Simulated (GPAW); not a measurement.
The Nb L₃ edge of atom 1 in Nb2N (P-3m1), with 3 N at 2.18 Å (pyramidal, site symmetry 3m), was computed in 2 ways: excited-electron core hole (neutral cell) and no core hole. Program and functional: GPAW, LDA, Gaussian full width 1.66 eV up to 4 eV, rising linearly to 3.5 eV at 25 eV; cells of 3 and 24 atoms (the run without a hole in the smaller).

Each run is counted from its own lowest empty level or Fermi level and scaled to a mean of 1 over its first 20 eV.

| E (eV) | run 1 | run 2 |
| --- | --- | --- |
| -2.0 | 0.01 | 0.00 |
| -1.5 | 0.04 | 0.02 |
| -1.0 | 0.21 | 0.10 |
| -0.5 | 0.69 | 0.34 |
| 0.0 | 1.55 | 0.79 |
| 0.5 | 2.55 | 1.38 |
| 1.0 | 3.27 | 1.95 |
| 1.5 | 3.45 | 2.40 |
| 2.0 | 3.30 | 2.73 |
| 2.5 | 3.03 | 2.92 |
| 3.0 | 2.71 | 2.97 |
| 3.5 | 2.30 | 2.80 |
| 4.0 | 1.81 | 2.45 |
| 4.5 | 1.36 | 2.00 |
| 5.0 | 1.01 | 1.57 |
| 5.5 | 0.73 | 1.19 |
| 6.0 | 0.53 | 0.88 |
| 6.5 | 0.43 | 0.68 |
| 7.0 | 0.40 | 0.56 |
| 7.5 | 0.41 | 0.53 |
| 8.0 | 0.42 | 0.53 |
| 8.5 | 0.40 | 0.51 |
| 9.0 | 0.38 | 0.47 |
| 9.5 | 0.38 | 0.44 |
| 10.0 | 0.42 | 0.45 |
| 10.5 | 0.48 | 0.48 |
| 11.0 | 0.54 | 0.53 |
| 11.5 | 0.58 | 0.58 |
| 12.0 | 0.60 | 0.61 |
| 12.5 | 0.61 | 0.62 |
| 13.0 | 0.60 | 0.62 |
| 13.5 | 0.58 | 0.61 |
| 14.0 | 0.56 | 0.59 |
| 14.5 | 0.52 | 0.56 |
| 15.0 | 0.49 | 0.52 |
| 15.5 | 0.46 | 0.48 |
| 16.0 | 0.44 | 0.44 |
| 16.5 | 0.43 | 0.42 |
| 17.0 | 0.43 | 0.41 |
| 17.5 | 0.43 | 0.42 |
| 18.0 | 0.44 | 0.44 |
| 18.5 | 0.46 | 0.46 |
| 19.0 | 0.48 | 0.48 |
| 19.5 | 0.50 | 0.50 |
| 20.0 | 0.51 | 0.51 |
| 20.5 | 0.51 | 0.52 |
| 21.0 | 0.51 | 0.52 |
| 21.5 | 0.51 | 0.52 |
| 22.0 | 0.51 | 0.51 |
| 22.5 | 0.51 | 0.51 |
| 23.0 | 0.50 | 0.50 |
| 23.5 | 0.49 | 0.48 |
| 24.0 | 0.48 | 0.47 |
| 24.5 | 0.48 | 0.46 |
| 25.0 | 0.48 | 0.46 |
| 25.5 | 0.49 | 0.47 |
| 26.0 | 0.51 | 0.49 |
| 26.5 | 0.53 | 0.51 |
| 27.0 | 0.54 | 0.53 |
| 27.5 | 0.55 | 0.54 |
| 28.0 | 0.54 | 0.53 |
| 28.5 | 0.52 | 0.51 |
| 29.0 | 0.49 | 0.49 |
| 29.5 | 0.45 | 0.46 |
| 30.0 | 0.42 | 0.43 |
| 30.5 | 0.40 | 0.41 |
| 31.0 | 0.38 | 0.39 |
| 31.5 | 0.37 | 0.38 |
| 32.0 | 0.38 | 0.37 |

**Question.** Which run is which?

Run 1: excited-electron core hole (neutral cell) (area from −2 to 6 eV 14.1, main maxima 1.4 eV (3.46), 12.4 eV (0.61) and 27.4 eV (0.55)). Run 2: no core hole (area from −2 to 6 eV 13.0, main maxima 2.8 eV (2.98), 12.8 eV (0.62), 20.8 eV (0.52) and 27.6 eV (0.54)). With each curve scaled to its own mean, the area from −2 to 6 eV with the hole is 14.1 against 13.0, and the centre of weight from −1 to 20 eV moves by -0.6 eV (first and strongest maxima below 20 eV: 2.8 eV (2.98) and 12.8 eV (0.62) without the hole, 1.4 eV (3.46) and 12.4 eV (0.61) with it); the shape changes all the same, by 32 % r.m.s.

Run times and hardware (GPAW, LDA, Nb2N, cutoff 500 eV), all on 4 MPI ranks of Arm Neoverse V2, shared host:

| run | atoms | k-mesh | spectrum's k-mesh | empty bands | core hole | wall time |
| --- | --- | --- | --- | --- | --- | --- |
| SCF | 3 | 9×9×5 | – | – | – | 14 s |
| core-level spectrum | 3 | 12×12×7 | 6×6×4 | 38 | – | 49 s |
| core-level spectrum | 24 | 3×3×3 | 3×3×3 | 282 | XCH | 16 min |

[Hosts, paths, dates, database ids (printed as entryN), source tags and the programs' standing remarks are cut or masked in the printed files.]

[Lists of maxima count a maximum above −3 eV only where it reaches 4 % of the highest in the window and stands out from its surroundings by 2 % of it (1.5 % where it reaches 55 %); shoulders and weaker maxima are passed over, and of the rest the first, up to two pre-edge ones and the few strongest are named.]
